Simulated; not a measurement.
Related calculations, starting from In2S3 (R-3c).

```
In S
1.0
     3.28050    1.89400    5.85667
    -3.28050    1.89400    5.85667
     0.00000   -3.78800    5.85667
In S
4 6
Direct
  0.35538 0.35538 0.35538
  0.14462 0.14462 0.14462
  0.64462 0.64462 0.64462
  0.85538 0.85538 0.85538
  0.54689 0.95311 0.25000
  0.25000 0.54689 0.95311
  0.95311 0.25000 0.54689
  0.45311 0.04689 0.75000
  0.75000 0.45311 0.04689
  0.04689 0.75000 0.45311
```

Geometry: measured cell, ions relaxed with LDA. The runs that relaxed it are not among those shown.

Gaps on one mesh (2×2×2 mesh, 910 empty bands, screening to 150 eV, PAW set soft_1 files) as the start is changed. Program: an electronic-structure code.

```tsv
run	U (eV)	start gap (eV)	G0W0 gap (eV)
LDA	0	0.484	1.173
LDA+U(In-d,5)	5	0.514	1.202
LDA+U(In-d,6)	6	0.520	1.208
```

Q: Fit the last column against U by a straight line and predict the withheld run, LDA+U(In-d,4) (U = 4). How good is the prediction?

Least squares: the means are x = 3.667 and y = 1.194 eV; Σ(x − x̄)(y − ȳ) = 0.1205 and Σ(x − x̄)² = 20.67, so the slope is 0.005829.

G0W0: 1.173 +0.00583 x eV, with an r.m.s. residual of 0.000 eV. It predicts 1.196 eV; the run gave 1.196 eV, a miss of +0.000 eV, 0 % of the range of the series. The prediction is good.

The slopes are 0.006 (start) and 0.006 (G0W0) eV per unit.

Limits: not at the basis limit; mesh may overstate the screening; no spin-orbit coupling; coarse k mesh.

Wall times in the study that this comes from, which may hold more runs than are used here (G0W0, In2S3, 10 atoms, k-mesh 2×2×2, cutoff 420 eV, 910 empty bands, screening cutoff 150 eV, contour deformation), all on 1 × NVIDIA H100 80GB HBM3 (shared by up to 6 runs) with 2 threads of AMD EPYC 7R13 (Zen 3), shared host:

| level | runs | wall time |
| --- | --- | --- |
| LDA | 1 | 21 s |
| LDA+U | 3 | 12 to 18 s each |

[Paths, hosts, dates, memory and timing lines, banners, echoed tables and standing remarks are left out of the program output.]

[Logs are printed without paths, hosts, clocks, repeated set-up lines and the standing remarks that a program may print on its own settings, such as how far it seeks lower states.]

[Runs of the session that timed out or met a known fault of the program may be left out.]

[Cells called generated may have been cut or substituted from an entry of the Crystallography Open Database or the Materials Project.]

[Hosts, paths, dates, database ids (printed as entryN), source tags and the programs' standing remarks are cut or masked in the printed files.]
